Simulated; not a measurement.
# As2O3 (layers cut from the bulk crystal): band gap by G0W0 on PBE

How far does one-shot GW move the PBE gap of As2O3 (layers cut from the bulk crystal)?

Method: PBE, then G0W0 on it, plane waves, PAW.

## 1. The structure

The cell holds 10 atoms: 4 As and 6 O. Cell: a = 8.013 Å, b = 4.572 Å, c = 31.500 Å, α = 90.0°, β = 90.0°, γ = 90.0°. It derives from As2O3. Vacuum lies along c.

The start is a generated structure, not a measured one. The Coulomb interaction is cut off across the vacuum.

## 2. Relaxing the structure

A relaxation at this level of theory: leftover forces would pass straight into the levels.

This step: DFT, PBE-D3(BJ), plane waves, PAW; PAW set soft_1.

File input.yaml:

```yaml
crystal:
  lattice:
    - [8.0131, 0.0, 0.0]
    - [0.0, 4.5717, 0.0]
    - [0.0, 0.0, 31.5]
  atoms:
    - { symbol: As, position: [0.94469923, 0.20874, 0.4655506874] }
    - { symbol: O, position: [0.1628657, 0.1494, 0.4670036618] }
    - { symbol: O, position: [0.87594698, 0.8592, 0.4816749966] }
    - { symbol: As, position: [0.52877194, 0.66798, 0.4854334587] }
    - { symbol: O, position: [0.47004098, 0.0419, 0.4889540137] }
    - { symbol: O, position: [0.34343288, 0.5419, 0.5110459863] }
    - { symbol: As, position: [0.28470192, 0.16798, 0.5145665413] }
    - { symbol: O, position: [0.93752687, 0.3592, 0.5183250034] }
    - { symbol: O, position: [0.65060816, 0.6494, 0.5329963382] }
    - { symbol: As, position: [0.86877462, 0.70874, 0.5344493126] }
  periodic: [true, true, false]
kpoints:
  mp_grid: { grid: [2, 6, 1] }
hamiltonian:
  xc: pbe
  dispersion: d3bj
  pseudopotentials: { kind: paw, paw: { folder: soft_1 } }
scf:
  occupations: { method: fermi_dirac, width: 0.02 }
relax:
  f_tol: 0.01
  max_steps: 100
  cell: {}
output:
  write_density: true
  write_potential: true
  elf: true
  volumetric_format: npy
```

The run is started by

```console
dft run input.yaml --threads 4 --pin off --max-ram 17510MiB --backend cpu --events-out ev --progress --plain --runs-dir out
```

Numbers of over 12 decimals in the logs are rounded to 6 here.

The log of the run:

```text
Engine: dft, aarch64-unknown-linux-gnu
Pseudopotentials: kind: paw
Pseudopotential: As, paw, valence charge 15, recommended cutoff 420 eV (normal), soft_1/As.paw
Pseudopotential: O, paw, valence charge 6, recommended cutoff 420 eV (normal), soft_1/O.paw
Functional definition: PBE
  parameter kappa = 0.804
  parameter beta = 0.066725
  exchange = pbe_x(kappa = kappa, mu = beta*pi^2/3)
  correlation = pbe_c(beta = beta)
Crystal: 10 atoms, lattice volume = 1153.955 Å³
Basis set: ecut = 420 eV, 22645 PW (Γ), exchange–correlation on 108×64×432 points (8 copies of the dense FFT grid, shifted against one another)
Bands: 58, of which v1, the nominal top of the filled ones, is band 48 counted from 1 (47 counted from 0)
Symmetry: 2 space group operations
Space group: P21 (ITA 4), of the structure as read, at distance tolerance 1.0e-4 Å
k-points: 8 of 12 (time reversal used)
Non-local potential: As, projectors of the file, l = 0: 2, l = 1: 2, l = 2: 3, l = 3: 1
Non-local potential: O, projectors of the file, l = 0: 2, l = 1: 2, l = 2: 1
PAW form: soft (Blöchl's): semilocal exchange-correlation on the pseudo side does not see the compensation charge
PAW one-centre angular grid: As, 590 points (default); XC on 64 Gauss nodes
PAW one-centre angular grid: O, 110 points (default); XC on 64 Gauss nodes
Initial density: superposition of atomic densities (neutral atoms: chi_scale 0, normalization atom)
Initial wavefunctions: pseudopotential atomic-orbital guess
Functional: x = pbe(κ = 0.804, μ = 0.219515), c = pbe(β = 0.066725)
SCF iter   1: F=—  HF=-22836.433018 eV  |F-HF|=—  |Δ(HF+E_count)|=         —  Δρ=5.55e-2  dr2=3.43e1  ethr=3.10e-3  ⟨swp⟩=9.8  Hψ=2092  notcnv=0
preconditioner: auto → Resta (q_TF=auto, 1.803 Å⁻¹)  ε∞=1.4  [insulator: Δε(μ)=5.205 eV  Ē_g=11.215 eV  σ=0.020 eV  W_gap=1.00  n_scr=128 (ndim 8)  ℏωp=7.3 eV  f_vac=0.824  D(μ)=0.00/eV (n_scr^D=0)  ε∞_Penn≈1.4  vacuum switching on, ρ_ref=9.1e-3 e/Å³]
SCF iter   2: F=—  HF=-22829.101898 eV  |F-HF|=—  |Δ(HF+E_count)|=    7.33e0  Δρ=3.45e-2  dr2=8.27e0  ethr=3.10e-3  ⟨swp⟩=4.1  Hψ=1056  notcnv=0  defer=35
SCF iter   3: F=—  HF=-22827.098987 eV  |F-HF|=—  |Δ(HF+E_count)|=    2.00e0  Δρ=8.51e-3  dr2=4.40e-1  ethr=3.10e-3  ⟨swp⟩=4.4  Hψ=944  notcnv=0  defer=26
SCF iter   4: F=—  HF=-22827.085034 eV  |F-HF|=—  |Δ(HF+E_count)|=   1.40e-2  Δρ=3.50e-3  dr2=1.39e-1  ethr=4.59e-4  ⟨swp⟩=4.8  Hψ=936  notcnv=0  defer=26
SCF iter   5: F=—  HF=-22827.058935 eV  |F-HF|=—  |Δ(HF+E_count)|=   2.61e-2  Δρ=1.20e-3  dr2=1.47e-2  ethr=1.45e-4  ⟨swp⟩=3.2  Hψ=821  notcnv=0  defer=25
SCF iter   6: F=—  HF=-22827.055984 eV  |F-HF|=—  |Δ(HF+E_count)|=   2.95e-3  Δρ=3.18e-4  dr2=5.99e-4  ethr=1.53e-5  ⟨swp⟩=2.4  Hψ=713  notcnv=0  defer=25
SCF iter   7: F=—  HF=-22827.056257 eV  |F-HF|=—  |Δ(HF+E_count)|=   2.73e-4  Δρ=2.77e-4  dr2=7.92e-4  ethr=6.24e-7  ⟨swp⟩=3.1  Hψ=913  notcnv=0  defer=25
SCF iter   8: F=—  HF=-22827.056107 eV  |F-HF|=—  |Δ(HF+E_count)|=   1.50e-4  Δρ=3.41e-5  dr2=1.24e-5  ethr=6.24e-7  ⟨swp⟩=2.1  Hψ=654  notcnv=0  defer=25
SCF iter   9: F=—  HF=-22827.056389 eV  |F-HF|=—  |Δ(HF+E_count)|=   2.82e-4  Δρ=1.32e-5  dr2=1.16e-6  ethr=1.29e-8  ⟨swp⟩=2.9  Hψ=900  notcnv=0  defer=25
SCF iter  10: F=-22827.056389 eV  HF=-22827.056389 eV  |F-HF|=8.00e-8  |Δ(HF+E_count)|=   3.82e-7  Δρ=3.29e-6  dr2=5.69e-8  ethr=1.04e-10  ⟨swp⟩=10.9  Hψ=4017  notcnv=0
SCF 1 converged in 10 iterations: F = -22827.056389 eV  dr2 = 5.69e-8
  greatest PAW one-centre occupation: 1.000 electrons in one spin orbital (limit 2), on the As atom at site 9 (counted from 0), in its partial waves of l = 2
relax step   1: F+E_penalty+E_count = -22827.05638898 eV  Δ(F+E_penalty+E_count) = +0.000e0 eV  max|allowed force component| = 1.147e0 eV/Å  Δτ_max = 0.0000 Å  P = +2.921 N/m  Ω = 1153.955 Å³  fix = [c, alpha, beta]  reactions: c +0.000 N/m; beta +0.000 N/m/rad  (10 SCF iters, dr2 threshold 1.00e-7 eV, accepted)
[... from here on, the SCF cycles and remarks between the steps are left out ...]
relax step   2: F+E_penalty+E_count = -22827.19673375 eV  Δ(F+E_penalty+E_count) = -1.403e-1 eV  max|allowed force component| = 5.455e-1 eV/Å  Δτ_max = 0.0409 Å  P = +1.498 N/m  Ω = 1178.450 Å³  energy of the carried Pulay correction = -6.223e-3 eV  fix = [c, alpha, beta]  reactions: c +0.000 N/m; beta +0.000 N/m/rad  (7 SCF iters, dr2 threshold 1.00e-6 eV, accepted)
relax step   3: F+E_penalty+E_count = -22827.24850089 eV  Δ(F+E_penalty+E_count) = -5.177e-2 eV  max|allowed force component| = 8.187e-2 eV/Å  Δτ_max = 0.0339 Å  P = -0.042 N/m  Ω = 1198.546 Å³  energy of the carried Pulay correction = -1.123e-2 eV  fix = [c, alpha, beta]  reactions: c -0.000 N/m; beta -0.000 N/m/rad  (7 SCF iters, dr2 threshold 1.00e-6 eV, accepted)
relax step   4: F+E_penalty+E_count = -22827.25391285 eV  Δ(F+E_penalty+E_count) = -5.412e-3 eV  max|allowed force component| = 5.273e-2 eV/Å  Δτ_max = 0.0242 Å  P = +0.032 N/m  Ω = 1189.767 Å³  energy of the carried Pulay correction = -9.055e-3 eV  fix = [c, alpha, beta]  reactions: c -0.000 N/m; beta -0.000 N/m/rad  (6 SCF iters, dr2 threshold 4.19e-7 eV, accepted)
relax step   5: F+E_penalty+E_count = -22827.25463984 eV  Δ(F+E_penalty+E_count) = -7.270e-4 eV  max|allowed force component| = 1.187e-2 eV/Å  Δτ_max = 0.0084 Å  P = +0.005 N/m  Ω = 1190.458 Å³  energy of the carried Pulay correction = -9.227e-3 eV  fix = [c, alpha, beta]  reactions: c -0.000 N/m; beta -0.000 N/m/rad  (7 SCF iters, dr2 threshold 1.74e-7 eV, accepted)
relax step   6: F+E_penalty+E_count = -22827.25458160 eV  Δ(F+E_penalty+E_count) = +5.824e-5 eV  max|allowed force component| = 1.625e-3 eV/Å  Δτ_max = 0.0028 Å  P = +0.002 N/m  Ω = 1190.825 Å³  energy of the carried Pulay correction = -9.318e-3 eV  fix = [c, alpha, beta]  reactions: c +0.000 N/m; beta +0.000 N/m/rad  (6 SCF iters, dr2 threshold 8.81e-9 eV, accepted)
relax step   7: F+E_penalty+E_count = -22827.26611224 eV  Δ(F+E_penalty+E_count) = -1.153e-2 eV  max|allowed force component| = 1.933e-3 eV/Å  Δτ_max = 0.0000 Å  P = +0.061 N/m  Ω = 1190.825 Å³  fix = [c, alpha, beta]  reactions: c +0.000 N/m; beta +0.000 N/m/rad  stress off target by 6.93e-2 N/m on what of the cell is left free  SCF on the basis re-selected at this cell (its energy is not comparable with the rows above)  (7 SCF iters)
relax step   8: F+E_penalty+E_count = -22827.26490850 eV  Δ(F+E_penalty+E_count) = +1.204e-3 eV  max|allowed force component| = 1.591e-2 eV/Å  Δτ_max = 0.0089 Å  P = +0.007 N/m  Ω = 1197.141 Å³  energy of the carried Pulay correction = -1.538e-3 eV  fix = [c, alpha, beta]  reactions: c +0.000 N/m; beta +0.000 N/m/rad  (8 SCF iters, dr2 threshold 8.10e-9 eV, accepted)
relax step   9: F+E_penalty+E_count = -22827.26511396 eV  Δ(F+E_penalty+E_count) = -2.055e-4 eV  max|allowed force component| = 8.366e-3 eV/Å  Δτ_max = 0.0029 Å  P = -0.008 N/m  Ω = 1196.462 Å³  energy of the carried Pulay correction = -1.368e-3 eV  fix = [c, alpha, beta]  reactions: c -0.000 N/m; beta -0.000 N/m/rad  (7 SCF iters, dr2 threshold 1.58e-8 eV, accepted)
relax step  10: F+E_penalty+E_count = -22827.26634687 eV  Δ(F+E_penalty+E_count) = -1.233e-3 eV  max|allowed force component| = 8.397e-3 eV/Å  Δτ_max = 0.0000 Å  P = -0.005 N/m  Ω = 1196.462 Å³  fix = [c, alpha, beta]  reactions: c -0.000 N/m; beta -0.000 N/m/rad  stress off target by 6.51e-3 N/m on what of the cell is left free  SCF on the basis re-selected at this cell (its energy is not comparable with the rows above)  (8 SCF iters)
basis re-selected at this cell: Δ(F+E_penalty+E_count) = -1.233e-3 eV, ΔP = +0.003 N/m vs the last step (what re-selecting the basis moved, of the pressure what is left beyond the Pulay correction that the steps carried, after the strain that the cell walked since its last selection, with what the two solves' SCF thresholds leave and, on support functions, any second-order correction that the steps lacked; it is no m [...]
WARN: The output density's exchange-correlation potential varies sharply where the density is thin. Do not read a vacuum level from v_tot or v_xc, or from such a field of the output density. On a cell that repeats whose density bears no net charge and no dipole along the vacuum's axis use v_es (v_loc + v_h of the components); under efield.dipole_correction with no amplitude use v_es + v_field, which holds any externa [...]
SCF converged after 8 iterations
an eigenvalue changed by more than its tolerance at an iteration that met the thresholds in force, so the SCF went on 2 times, its first undamped step at iteration 7: the last check found none over its tolerance
Free energy (F): -22827.266347 eV
Harris-Foulkes:  -22827.266347 eV  (|F-HF|=3.57e-10)
Internal energy: -22827.266347 eV  (E = F + TS)
E sigma→0 (E₀):  -22827.266347 eV
Fermi energy:    -4.205918 eV
--- Per-component energies (eV) ---
  E_band       = -2406.729925
  E_kinetic    = 1391.653637
  E_local      = -162072.955183  (includes V_loc(G=0)·N_el)
  E_nonlocal   = -1250.023351
  E_hartree    = 80537.628116
  E_xc         = -705.292438
  E_vxc        = -834.952681  (∫ρ·V_xc dr)
  E_paw        = -9033.892816  (= ΣΔE_a)
  E_vpaw       = -715.713098  (= ΣTr[D̂ρ^β])
  E_aug_tail   = 0.004538  (compensation charges beyond the density's cutoff)
  E_ewald      = 68306.580518
  E_disp       = -0.969368  (pairwise vdW)
  E_smearing   = -0.000000  (= −TS)
  E_closure    = -0.000000  (closes the sum)
  Σ components = -22827.266347   (vs F -22827.266347, Δ=0.00e0)
--- Forces (eV/Å), atoms counted from 1 ---
  atom   1  As     0.00755175    -0.00517354     0.00839735
  atom   2  O     -0.00406315     0.00097779    -0.00273565
  atom   3  O      0.00214410     0.00359423     0.00053975
  atom   4  As     0.00038247     0.00058002     0.00173304
  atom   5  O     -0.00016069     0.00002219     0.00047224
  atom   6  O      0.00016069     0.00002219    -0.00047224
  atom   7  As    -0.00038247     0.00058002    -0.00173304
  atom   8  O     -0.00214410     0.00359423    -0.00053975
  atom   9  O      0.00406315     0.00097779     0.00273565
  atom  10  As    -0.00755175    -0.00517354    -0.00839735
  max |Σ_I F_I| component: 1.40e-6 eV/Å
--- 2D stress c σ (N/m, compression-positive) ---
       -0.006506      -0.000000      -0.000000
       -0.000000      -0.002628       0.000000
       -0.000000       0.000000      -0.000000
  P = ½ c Tr σ = -0.0046 N/m
--- Band table (eV; the first three rows and the last of 8) ---
  k-point 0: bands = [... 44 lower, -7.4168, -7.0293, -6.8969, -6.1893, -2.1115, -1.8091 (-1.8091°), -1.6237 (-1.6237°), -1.1087 (-1.1087°), ... 6 higher]
  k-point 1: bands = [... 44 lower, -7.3652, -7.0715, -7.0044, -6.3250, -1.9930, -1.8132, -1.4455 (-1.4455°), -1.3928 (-1.3928°), ... 6 higher]
  k-point 2: bands = [... 44 lower, -7.4061, -7.3833, -6.8851, -6.5970, -1.9612, -1.7608, -1.6281, -1.3221, ... 6 higher]
  k-point 7: bands = [... 44 lower, -7.3175, -7.3175, -6.7872, -6.7872, -1.9958, -1.9958, -1.6363, -1.6363, ... 6 higher]
  ° read free of the cell's end (the report's vacuum.weakly_bound_levels)
--- Relaxed structure (8 steps of the walk, 8 accepted, 2 SCFs on fresh bases) ---
  F+E_penalty+E_count = -22827.26634687 eV   max|allowed force component| = 8.397e-3 eV/Å   (the final SCF, on the basis selected at the relaxed cell)
  cell:  # Å, volume = 1196.4625 Å³
    - [8.198062, 0, 0]
    - [0, 4.633160, 0]
    - [0, 0, 31.5]
  atoms:
    - { symbol: As, position: [0.948859, 0.211672, 0.465593] }
    - { symbol: O, position: [0.164833, 0.151671, 0.465937] }
    - { symbol: O, position: [0.876744, 0.854300, 0.480123] }
    - { symbol: As, position: [0.526921, 0.665445, 0.485215] }
    - { symbol: O, position: [0.471371, 0.044132, 0.488290] }
    - { symbol: O, position: [0.342102, 0.544132, 0.511710] }
    - { symbol: As, position: [0.286553, 0.165445, 0.514785] }
    - { symbol: O, position: [0.936730, 0.354300, 0.519877] }
    - { symbol: O, position: [0.648641, 0.651671, 0.534063] }
    - { symbol: As, position: [0.864615, 0.711672, 0.534407] }
```

Run time: 2.2 min. Hardware: 4 threads of Arm Neoverse V1, shared host; peak memory 1.9 GiB; 8.3 min of CPU time.

The steps of the relaxation:

| step | energy less that of the first step (eV) | largest force component (eV/Å) | volume (Å³) |
| --- | --- | --- | --- |
| 1 | 0.0000 | 1.1472 | 1153.95 |
| 2 | -0.1403 | 0.5455 | 1178.45 |
| 3 | -0.1921 | 0.0819 | 1198.55 |
| 4 | -0.1975 | 0.0527 | 1189.77 |
| 5 | -0.1983 | 0.0119 | 1190.46 |
| 6 | -0.1982 | 0.0016 | 1190.82 |
| 7* | -0.2097 | 0.0019 | 1190.82 |
| 8 | -0.2085 | 0.0159 | 1197.14 |
| 9 | -0.2087 | 0.0084 | 1196.46 |
| 10* | -0.2100 | 0.0084 | 1196.46 |

Relaxation steps marked * repeat the geometry before them on a plane-wave basis chosen anew for their cell, so energy and pressure can jump there.

Forces are held to the 2 operations that the run works with; a distortion that breaks them can't arise in this run.

| cell as run | before | after | change |
| --- | --- | --- | --- |
| a (Å) | 8.013 | 8.198 | +2.3 % |
| b (Å) | 4.572 | 4.633 | +1.3 % |

The atoms that moved most (Å, along periodic axes as changes of fractional coordinates times the final cell, across vacuum about the mean position):

| atom | dx | dy | dz | length |
| --- | --- | --- | --- | --- |
| O3 | 0.007 | -0.023 | -0.049 | 0.054 |
| O8 | -0.007 | -0.023 | 0.049 | 0.054 |
| O9 | -0.016 | 0.011 | 0.034 | 0.039 |
| O2 | 0.016 | 0.011 | -0.034 | 0.039 |
| As1 | 0.034 | 0.014 | 0.001 | 0.037 |
| As10 | -0.034 | 0.014 | -0.001 | 0.037 |
| O6 | -0.011 | 0.010 | 0.021 | 0.026 |
| O5 | 0.011 | 0.010 | -0.021 | 0.026 |

(Part 1 of 2 ends here.)

[Paths, hosts, dates, memory and timing lines, banners, echoed tables and standing remarks are left out of the program output.]

[Logs are printed without paths, hosts, clocks, repeated set-up lines and the standing remarks that a program may print on its own settings, such as how far it seeks lower states.]

[Runs of the session that timed out or met a known fault of the program may be left out.]

[Cells called generated may have been cut or substituted from an entry of the Crystallography Open Database or the Materials Project.]

[Hosts, paths, dates, database ids (printed as entryN), source tags and the programs' standing remarks are cut or masked in the printed files.]
